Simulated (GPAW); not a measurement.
# YB2 (P6/mmm): the Y L₃ absorption edge, part 2 of 3

What does one-electron theory with a core hole give for the Y L₃ edge of YB2 (P6/mmm)?

GPAW 26.7.0; X-ray absorption from dipole matrix elements to empty bands, plane-wave PAW LDA.

So far. Step 2 (Ground state of the crystal): The mesh shows no gap, so the system is treated as a metal and the core electron is put at the Fermi level (neutral cell). Step 3 (Spectrum without a core hole, Y atom 1): Main maxima below 30 eV (height): 6.8 eV (2.47), 18.6 eV (0.58) and 27.4 eV (0.81). At an L edge the dipole rule selects empty d (and weakly s) states on the absorber, and the strong line at the onset measures the empty part of its d band.

### Step 5. Spectrum with XCH, Y atom 1

The holes are 6.6 Å apart. In GPAW the data set carries the hole's charge, so charge=0 means a charged cell and charge=-1 a neutral one. The excited electron is kept in the cell, where it fills the lowest empty states and screens the hole. After the field has converged, empty bands are computed with the density fixed and the dipole matrix elements are summed.

Input file xas.py:

```python
import numpy as np
from ase import Atoms
from ase.parallel import parprint, paropen
from gpaw import GPAW, PW, FermiDirac, Mixer, MixerDif, setup_paths
from gpaw.test import gen
setup_paths.insert(0, '.')
gen('Y', name='fch2p', xcname='LDA', corehole=(2, 1, 1), write_xml=True)
from gpaw.mpi import world
world.barrier()

atoms = Atoms('Y8B16',
    cell=[[6.6084, 0, 0],
     [-3.3042, 5.72304228, 0],
     [0, 0, 7.693]],
    scaled_positions=[[0, 0, 0],
     [0, 0, 0.5],
     [0, 0.5, 0],
     [0.5, 0, 0],
     [0, 0.5, 0.5],
     [0.5, 0, 0.5],
     [0.5, 0.5, 0],
     [0.5, 0.5, 0.5],
     [0.33333333, 0.16666667, 0.25],
     [0.33333333, 0.16666667, 0.75],
     [0.33333333, 0.66666667, 0.25],
     [0.83333333, 0.16666667, 0.25],
     [0.33333333, 0.66666667, 0.75],
     [0.83333333, 0.16666667, 0.75],
     [0.83333333, 0.66666667, 0.25],
     [0.83333333, 0.66666667, 0.75],
     [0.16666667, 0.33333333, 0.25],
     [0.16666667, 0.33333333, 0.75],
     [0.16666667, 0.83333333, 0.25],
     [0.66666667, 0.33333333, 0.25],
     [0.16666667, 0.83333333, 0.75],
     [0.66666667, 0.33333333, 0.75],
     [0.66666667, 0.83333333, 0.25],
     [0.66666667, 0.83333333, 0.75]],
    pbc=True)
atoms.calc = calc = GPAW(legacy_gpaw=True, mode=PW(430), xc='LDA', setups={0: 'fch2p'},
    kpts={'size': (4, 4, 3), 'gamma': True}, occupations=FermiDirac(0.1),
    charge=-1, mixer=Mixer(0.1, 5, 50), maxiter=150,
    convergence={'density': 0.0001}, txt='scf.txt')
energy = atoms.get_potential_energy() + calc.get_reference_energy()
ef = calc.get_fermi_level()
out = dict(energy=energy, fermi=ef, forces=atoms.get_forces().tolist())
parprint(f'all-electron energy {energy:.4f} eV, Fermi level {ef:.4f} eV')
ev = np.array([[calc.get_eigenvalues(k, s) for k in range(len(calc.get_ibz_k_points()))] for s in range(calc.get_number_of_spins())])
out['homo'], out['lumo'], out['counts'] = ev[ev < ef].max(), ev[ev > ef].min(), sorted(set((ev < ef).sum((0, 2)).tolist()))
out['filled'] = (ev[:, 0] < ef).sum(1).tolist()

from ase.units import Ha
from gpaw.xas import dipole_matrix_elements
nb = int(calc.get_number_of_electrons() / 2) + 216
top, nb = nb, nb + 8 + nb // 12
nscf = calc.fixed_density(kpts={'size': (4, 4, 3), 'gamma': True}, nbands=nb,
    convergence={'bands': top, 'eigenstates': 1e-5}, maxiter=60, txt='nscf.txt')
cell = atoms.cell.array
ops = [cell.T @ U.T @ np.linalg.inv(cell.T) for U in nscf.wfs.kd.symmetry.op_scc]
E = np.arange(-6, 34, 0.1)
fwhm = np.interp(E, [4, 25], [1.5, 3.5])
Y, X, zero, highest = 0, 0, 1e9, 1e9
for spin in range(nscf.get_number_of_spins()):
    wfs = nscf.wfs
    A = dipole_matrix_elements(wfs.setups[0])
    eps = np.zeros((wfs.kd.nibzkpts, nb))
    d = np.zeros((3, A.shape[1], wfs.kd.nibzkpts, nb), complex)
    for kpt in wfs.kpt_u:
        if kpt.s == spin and 0 in kpt.P_ani:
            eps[kpt.k] = kpt.eps_n * Ha
            d[:, :, kpt.k] = (kpt.weight * wfs.nspins / 2) ** 0.5 * np.inner(A, kpt.P_ani[0])
    world.sum(eps)
    world.sum(d)
    T = np.einsum('amkn,bmkn->abkn', d, d.conj()).real
    T = sum(np.einsum('ai,ijkn,bj->abkn', R, T, R) for R in ops) / len(ops)
    empty = eps > ef
    zero, highest = min(zero, eps[empty].min()), min(highest, eps[:, top - 1].min())
    lines = [(eps, T, empty)] if spin == 0 else lines + [(eps, T, empty)]
for eps, T, empty in lines:
    f = np.einsum('aakn->akn', T).reshape(3, -1)
    x = eps.ravel() - zero
    w = np.interp(x, E, fwhm) / 2.35482
    g = np.exp(-0.5 * ((E[:, None] - x) / w) ** 2) / (w * (2 * np.pi) ** 0.5)
    Y = Y + (f * empty.ravel()) @ g.T
    X = X + (f * ~empty.ravel()) @ g.T
out.update(E=E.round(2).tolist(), xas=Y.tolist(), xes=X.tolist(), zero=zero, valid=highest - zero, nk=len(eps), nb=nb)
for i in range(0, len(E), 10):
    parprint(f'{E[i]:7.2f}', *(f'{v:10.3e}' for v in Y[:, i]))
import json
with paropen('out.json', 'w') as f:
    json.dump(out, f)
```

Run with:

```console
$ OMP_NUM_THREADS=1 mpirun -n 4 gpaw python xas.py
```

Numbers of over 12 decimals in the logs are rounded to 6 here.

What it wrote:

```text
Input parameters:
  charge: -1
  convergence: {density: 0.0001}
  kpts: {gamma: True,
         size: (4, 4, 3)}
  maxiter: 150
  mixer: {backend: pulay,
          beta: 0.1,
          method: separate,
          nmaxold: 5,
          weight: 50}
  mode: {ecut: 430.0,
         name: pw}
  occupations: {fixmagmom: False,
                name: fermi-dirac,
                width: 0.1}
  setups: {0: fch2p}

Initialize ...

[... PAW data sets ...]

Reference energy: -744399.631763  # eV

Spin-paired calculation

[... convergence settings ...]
Symmetries present (total): 8
  [... symmetry matrices ...]

48 k-points: 4 x 4 x 3 Monkhorst-Pack grid + [1/8,1/8,0.000000]
14 k-points in the irreducible part of the Brillouin zone
       k-points in crystal coordinates                weights
   0:     0.00000000    0.00000000    0.00000000          1/48
   1:     0.00000000    0.00000000    0.33333333          2/48
   2:     0.00000000    0.25000000    0.00000000          2/48
   3:     0.00000000    0.25000000    0.33333333          4/48
   4:     0.00000000    0.50000000    0.00000000          1/48
   5:     0.00000000    0.50000000    0.33333333          2/48
   6:     0.25000000    0.00000000    0.00000000          4/48
   7:     0.25000000    0.00000000    0.33333333          8/48
   8:     0.25000000    0.50000000    0.00000000          4/48
   9:     0.25000000    0.50000000    0.33333333          8/48
          ...
  13:     0.50000000    0.50000000    0.33333333          4/48

Wave functions: Plane wave expansion
  Cutoff energy: 430.000 eV
  Number of coefficients (min, max): 5876, 5907
  Pulay-stress correction: 0.000000 eV/Ang^3 (de/decut=0.000000)
  Using FFTW library
  Wavefunction extrapolation:
    Improved wavefunction reuse through dual PAW basis

Occupation numbers: Fermi-Dirac:
  width: 0.1000  # eV

Eigensolver
   Davidson(niter=2)

Densities:
  Coarse grid: 32*32*40 grid
  Fine grid: 64*64*80 grid
  Total Charge: 0.000000

Density mixing:
  Method: separate
  Backend: pulay
  Linear mixing parameter: 0.1
  old densities: 5
  Width of damping distribution: 1.1
  Damping of long wavelength oscillations: 50

[... Hamiltonian set-up ...]
Number of atoms: 24
Number of atomic orbitals: 168
Number of bands in calculation: 87
Number of valence electrons: 137
Bands to converge: occupied

... initialized

Initializing position-dependent things.

Density initialized from atomic densities
Creating initial wave functions:
  87 bands from LCAO basis set

          B  B    B  B
            B       B
                B       B
         Y       Y
          B       B
           Y B     Y B
            B   B   B   B

         Y       Y
           Y       Y

Atomic positions and initial magnetic moments

Positions:
   0 Y      0.000000    0.000000    0.000000    ( 0.0000,  0.0000,  0.0000)
   1 Y      0.000000    0.000000    3.846500    ( 0.0000,  0.0000,  0.0000)
   2 Y     -1.652100    2.861521    0.000000    ( 0.0000,  0.0000,  0.0000)
   3 Y      3.304200    0.000000    0.000000    ( 0.0000,  0.0000,  0.0000)
   4 Y     -1.652100    2.861521    3.846500    ( 0.0000,  0.0000,  0.0000)
   5 Y      3.304200    0.000000    3.846500    ( 0.0000,  0.0000,  0.0000)
   6 Y      1.652100    2.861521    0.000000    ( 0.0000,  0.0000,  0.0000)
[...]
21 B      3.304200    1.907681    5.769750    ( 0.0000,  0.0000,  0.0000)
  22 B      1.652100    4.769202    1.923250    ( 0.0000,  0.0000,  0.0000)
  23 B      1.652100    4.769202    5.769750    ( 0.0000,  0.0000,  0.0000)

Unit cell:
           periodic     x           y           z      points  spacing
  1. axis:    yes    6.608400    0.000000    0.000000    32     0.1788
  2. axis:    yes   -3.304200    5.723042    0.000000    32     0.1788
  3. axis:    yes    0.000000    0.000000    7.693000    40     0.1923

  Lengths:   6.608400   6.608400   7.693000
  Angles:   90.000000  90.000000 120.000000

Effective grid spacing dv^(1/3) = 0.1922

iter:   1  -199.978759
iter:   2  -192.432850   -0.84  -0.99
iter:   3  -189.632613   -0.90  -1.14
iter:   4  -188.040280   -0.69  -1.30
iter:   5  -188.126150   -1.36  -1.61
iter:   6  -188.241070   -2.27  -1.74
iter:   7  -188.233221   -1.73  -1.99
iter:   8  -188.174876c  -3.20  -2.18
iter:   9  -188.171059c  -3.36  -2.59
iter:  10  -188.169456c  -4.66  -2.76
iter:  11  -188.168738c  -4.44  -2.95
iter:  12  -188.168809c  -4.96  -3.50
iter:  13  -188.168751c  -5.91  -3.69
iter:  14  -188.168800c  -5.85  -3.89
iter:  15  -188.168766c  -6.48  -4.01c
iter:  16  -188.168758c  -6.79  -4.28c
iter:  17  -188.168760c  -8.04c -4.50c

Converged after 17 iterations.

Dipole moment: (-0.000000, -0.000000, -0.000000) |e|*Ang

Energy contributions relative to reference atoms: (reference = -744399.631763)

Kinetic:        +99.363168
Potential:      -85.780986
External:        +0.000000
XC:            -199.600128
Entropy (-ST):   -0.212075
Local:           -2.044776
SIC:             +0.000000
--------------------------
Free energy:   -188.274798
Extrapolated:  -188.168760

Showing only first 2 kpts
 Kpt  Band  Eigenvalues  Occupancy
  0    66      8.21597    1.99221
  0    67      8.21597    1.99221
  0    68      8.35435    1.96928
  0    69      9.08716    0.08081

  1    66      8.22328    1.99162
  1    67      8.22329    1.99162
  1    68      8.71039    1.29140
[...]
Fermi level: 8.77041

No gap
No difference between direct/indirect transitions

Forces in eV/Ang:
  0 Y     0.00000    0.00000    0.00000
  1 Y     0.00000    0.00000    0.00000
  2 Y     0.00000   -0.00000    0.00000
  3 Y    -0.00000    0.00000    0.00000
  4 Y    -0.00000    0.00000    0.00000
  5 Y    -0.00000    0.00000    0.00000
  6 Y     0.00000    0.00000    0.00000
[...]
21 B     0.00000    0.00000    0.07338
 22 B     0.24784    0.14309   -0.24566
 23 B     0.24784    0.14309    0.24566
Scalar-relativistic atomic LDA calculation for Y (Yttrium, Z=39)
Core hole in 2p state (2p occupation: 5.0)
750 radial gridpoints.
|------------------------------------------------|
|------------------------------------------------|
[... the atom generator's iteration count ...]

Energy contributions:
-------------------------
Kinetic:    +3390.169410
XC:          -101.586326
Potential:  -6591.707672
-------------------------
Total:      -3303.124588

state      eigenvalue         ekin         rmax
-----------------------------------------------
1s^2.0 :  -624.020649   785.933785        0.025
2s^2.0 :   -88.104979   159.718374        0.140
2p^5.0 :   -79.278025   154.656858        0.112
3s^2.0 :   -14.821145    41.563665        0.416
3p^6.0 :   -11.851076    38.628153        0.408
3d^10.0:    -6.902769    34.281661        0.347
4s^2.0 :    -2.317952     8.978980        1.088
4p^6.0 :    -1.537864     7.230238        1.182
4d^1.0 :    -0.465087     3.600285        1.531
5s^2.0 :    -0.408502     1.464135        2.930
5p^0.0 :    -0.262947     1.007025        3.543
-----------------------------------------------
(units: Bohr and Hartree)

Generating PAW setup
Kinetic energy of the core from tauc = 3378.447297
Cutoffs:
rc(s)=2.510
rc(p)=2.490
rc(d)=2.430
rc(vbar)=2.450
rc(comp)=2.410
rc(nct)=2.510

Kinetic energy of the core states: 3322.301470
Charge: 1.0
Core electrons: 27.0
Valence electrons: 11.0
Pseudo-core charge: 0.001449
Shape function alpha=1.722
Pseudo-electron charge 6.524097
state    eigenvalue         norm
--------------------------------
4s(2) :    -2.317952     0.579399
5s(2) :    -0.408502     0.963008
4p(6) :    -1.537864     0.451215
5p(0) :    -0.262947     0.957472
4d(1) :    -0.465087     0.730544
*d    :     0.534913
--------------------------------

Diagonalizing with gridspacing h=0.050

state   all-electron     PAW
-------------------------------
4s:      -2.317952    -2.318410
4p:      -1.537864    -1.538528
4d:      -0.465087    -0.465594
*f:                   -0.036509
-------------------------------
all-electron energy -744587.8005 eV, Fermi level 8.7704 eV
[...]
31.00  1.178e-05  1.178e-05  1.380e-05
  32.00  1.138e-05  1.138e-05  1.266e-05
  33.00  1.176e-05  1.176e-05  1.179e-05
```

Elapsed: 4.8 min, on 4 MPI ranks of Arm Neoverse V2, shared host; peak memory 0.66 GiB; 19 min of CPU time.

The Y L₃ spectrum, Y atom 1, excited-electron core hole (neutral cell) (energy from the lowest empty level; intensity scaled to a mean of 1 over the first 20 eV; polarised curves are means over the symmetry-equivalent atoms):

```
E (eV)  isotropic  ε ⊥ c  ε ∥ c
  -2.0       0.00   0.00   0.00
  -1.4       0.01   0.01   0.01
  -0.8       0.08   0.07   0.10
  -0.2       0.28   0.25   0.34
   0.4       0.51   0.46   0.61
   1.0       0.66   0.59   0.79
   1.6       0.99   0.92   1.14
   2.2       1.48   1.42   1.60
   2.8       1.97   1.97   1.97
   3.4       2.52   2.50   2.56
   4.0       2.96   2.87   3.15
   4.6       2.98   2.89   3.15
   5.2       2.60   2.60   2.61
   5.8       2.17   2.23   2.04
   6.4       1.76   1.84   1.60
   7.0       1.37   1.42   1.26
   7.6       1.07   1.09   1.03
   8.2       0.86   0.86   0.85
   8.8       0.71   0.71   0.72
   9.4       0.64   0.63   0.68
  10.0       0.64   0.61   0.72
  10.6       0.65   0.60   0.74
  11.2       0.60   0.56   0.68
  11.8       0.52   0.50   0.55
  12.4       0.42   0.42   0.41
  13.0       0.35   0.36   0.31
  13.6       0.31   0.34   0.25
  14.2       0.30   0.34   0.22
  14.8       0.32   0.37   0.23
  15.4       0.36   0.41   0.27
  16.0       0.41   0.45   0.33
  16.6       0.45   0.48   0.39
  17.2       0.48   0.50   0.44
  17.8       0.50   0.51   0.47
  18.4       0.50   0.50   0.48
  19.0       0.48   0.49   0.47
  19.6       0.46   0.47   0.45
  20.2       0.45   0.46   0.43
  20.8       0.46   0.47   0.44
  21.4       0.49   0.49   0.47
  22.0       0.53   0.53   0.51
  22.6       0.57   0.58   0.55
  23.2       0.61   0.62   0.59
  23.8       0.64   0.66   0.61
  24.4       0.67   0.69   0.64
  25.0       0.71   0.71   0.69
  25.6       0.74   0.72   0.76
  26.2       0.76   0.72   0.83
  26.8       0.76   0.70   0.88
  27.4       0.75   0.67   0.90
  28.0       0.73   0.65   0.89
  28.6       0.70   0.63   0.85
  29.2       0.68   0.61   0.80
  29.8       0.65   0.60   0.75
  30.4       0.63   0.59   0.71
  31.0       0.60   0.57   0.67
  31.6       0.58   0.56   0.63
```

Main maxima below 30 eV (height): 4.4 eV (3.03) and 26.6 eV (0.76). 

### Step 6. Spectrum with FCH, Y atom 1

The holes are 6.6 Å apart. In GPAW the data set carries the hole's charge, so charge=0 means a charged cell and charge=-1 a neutral one. The excited electron is left out and a uniform background balances the charge. After the field has converged, empty bands are computed with the density fixed and the dipole matrix elements are summed.

Changed against the first core-hole run: core hole to FCH.

Edit xas.py of step 5 so:

```diff
@@ -41,3 +41,3 @@
     kpts={'size': (4, 4, 3), 'gamma': True}, occupations=FermiDirac(0.1),
-    charge=-1, mixer=Mixer(0.1, 5, 50), maxiter=150,
+    charge=0, mixer=Mixer(0.1, 5, 50), maxiter=150,
     convergence={'density': 0.0001}, txt='scf.txt')
```

What it wrote:

```text
Input parameters:
  convergence: {density: 0.0001}
  kpts: {gamma: True,
         size: (4, 4, 3)}
  maxiter: 150
  mixer: {backend: pulay,
          beta: 0.1,
          method: separate,
          nmaxold: 5,
          weight: 50}
  mode: {ecut: 430.0,
         name: pw}
  occupations: {fixmagmom: False,
                name: fermi-dirac,
                width: 0.1}
  setups: {0: fch2p}

Initialize ...

[...]
*d    :     0.534913
--------------------------------

Diagonalizing with gridspacing h=0.050

state   all-electron     PAW
-------------------------------
4s:      -2.317952    -2.318410
4p:      -1.537864    -1.538528
4d:      -0.465087    -0.465594
*f:                   -0.036509
-------------------------------
all-electron energy -744596.4852 eV, Fermi level 8.6538 eV
[...]
32.00  1.139e-05  1.139e-05  1.272e-05
  33.00  1.169e-05  1.169e-05  1.183e-05
[key lines of the parts left out:]
Converged after 17 iterations.
Dipole moment: (-0.000000, -0.000000, -0.000000) |e|*Ang
Free energy:   -196.984210
Fermi level: 8.65377
```

Elapsed: 4.7 min, on 4 MPI ranks; peak memory 0.66 GiB; 19 min of CPU time.

```
E (eV)  first run  this run
  -2.0       0.00      0.00
  -1.0       0.04      0.06
   0.0       0.37      0.43
   1.0       0.66      0.68
   2.0       1.32      1.29
   3.0       2.15      2.13
   4.0       2.96      2.95
   5.0       2.75      2.77
   6.0       2.03      2.04
   7.0       1.37      1.38
   8.0       0.92      0.92
   9.0       0.68      0.68
  10.0       0.64      0.63
  11.0       0.62      0.62
  12.0       0.48      0.49
  13.0       0.35      0.35
  14.0       0.30      0.30
  15.0       0.34      0.33
  16.0       0.41      0.40
  17.0       0.48      0.47
  18.0       0.50      0.50
  19.0       0.48      0.48
  20.0       0.45      0.45
  21.0       0.47      0.46
  22.0       0.53      0.52
  23.0       0.60      0.59
  24.0       0.65      0.65
  25.0       0.71      0.70
  26.0       0.75      0.75
  27.0       0.76      0.76
  28.0       0.73      0.73
  29.0       0.69      0.69
  30.0       0.64      0.65
  31.0       0.60      0.60
  32.0       0.57      0.57
```

Against the first run the r.m.s. difference is 1 %. The highest intensity below 24 eV stays at 4.4 eV.

The photon energy of the zero moves by +0.03 eV.

### Step 7. Supercell without a hole, the energy reference

The cell and mesh change for the next run, so it gets a reference energy of its own.

Input file scf.py:

```python
import numpy as np
from ase import Atoms
from ase.parallel import parprint, paropen
from gpaw import GPAW, PW, FermiDirac, Mixer, MixerDif, setup_paths
from gpaw.test import gen
setup_paths.insert(0, '.')
gen('Y', name='nch2p', xcname='LDA', corehole=(2, 1, 0), write_xml=True)
from gpaw.mpi import world
world.barrier()

atoms = Atoms('Y2B4',
    cell=[[3.3042, 0, 0],
     [-1.6521, 2.86152114, 0],
     [0, 0, 7.693]],
    scaled_positions=[[0, 0, 0],
     [0, 0, 0.5],
     [0.66666667, 0.33333333, 0.25],
     [0.66666667, 0.33333333, 0.75],
     [0.33333333, 0.66666667, 0.25],
     [0.33333333, 0.66666667, 0.75]],
    pbc=True)
atoms.calc = calc = GPAW(legacy_gpaw=True, mode=PW(430), xc='LDA', setups={0: 'nch2p'},
    kpts={'size': (8, 8, 3), 'gamma': True}, occupations=FermiDirac(0.1),
    charge=0, mixer=Mixer(0.1, 5, 50), maxiter=150,
    convergence={'density': 0.0001}, txt='scf.txt')
energy = atoms.get_potential_energy() + calc.get_reference_energy()
ef = calc.get_fermi_level()
out = dict(energy=energy, fermi=ef, forces=atoms.get_forces().tolist())
parprint(f'all-electron energy {energy:.4f} eV, Fermi level {ef:.4f} eV')
ev = np.array([[calc.get_eigenvalues(k, s) for k in range(len(calc.get_ibz_k_points()))] for s in range(calc.get_number_of_spins())])
out['homo'], out['lumo'], out['counts'] = ev[ev < ef].max(), ev[ev > ef].min(), sorted(set((ev < ef).sum((0, 2)).tolist()))
out['filled'] = (ev[:, 0] < ef).sum(1).tolist()
import json
with paropen('out.json', 'w') as f:
    json.dump(out, f)
```

Run with:

```console
$ OMP_NUM_THREADS=1 mpirun -n 4 gpaw python scf.py
```

What it wrote:

```text
Input parameters:
  convergence: {density: 0.0001}
  kpts: {gamma: True,
         size: (8, 8, 3)}
  maxiter: 150
  mixer: {backend: pulay,
          beta: 0.1,
          method: separate,
          nmaxold: 5,
          weight: 50}
  mode: {ecut: 430.0,
         name: pw}
  occupations: {fixmagmom: False,
                name: fermi-dirac,
                width: 0.1}
  setups: {0: nch2p}

Initialize ...

[...]
5s(2) :    -0.155371     0.971849
4p(6) :    -1.027192     0.548140
5p(0) :    -0.054980     0.976393
4d(1) :    -0.097195     0.865310
*d    :     0.902805
--------------------------------

Diagonalizing with gridspacing h=0.050

state   all-electron     PAW
-------------------------------
4s:      -1.763072    -1.763529
4p:      -1.027192    -1.027856
4d:      -0.097195    -0.097523
*f:                    0.059866
-------------------------------
all-electron energy -186670.3058 eV, Fermi level 8.7531 eV
[key lines of the parts left out:]
Converged after 15 iterations.
Dipole moment: (-0.000000, -0.000000, -0.000000) |e|*Ang
Free energy:    -44.105750
Fermi level: 8.75307
```

It took 6 s on 4 MPI ranks; peak memory 0.19 GiB.

(Part 2 of 3 ends here.)

[Banner, clock and machine lines of the logs are left out without a mark of their own.]

[Logs are printed without paths, hosts, clocks, repeated set-up lines and the standing remarks that a program may print on its own settings, such as how far it seeks lower states.]

[Hosts, paths, dates, database ids (printed as entryN), source tags and the programs' standing remarks are cut or masked in the printed files.]

[Lists of maxima count a maximum above −3 eV only where it reaches 4 % of the highest in the window and stands out from its surroundings by 2 % of it (1.5 % where it reaches 55 %); shoulders and weaker maxima are passed over, and of the rest the first, up to two pre-edge ones and the few strongest are named.]
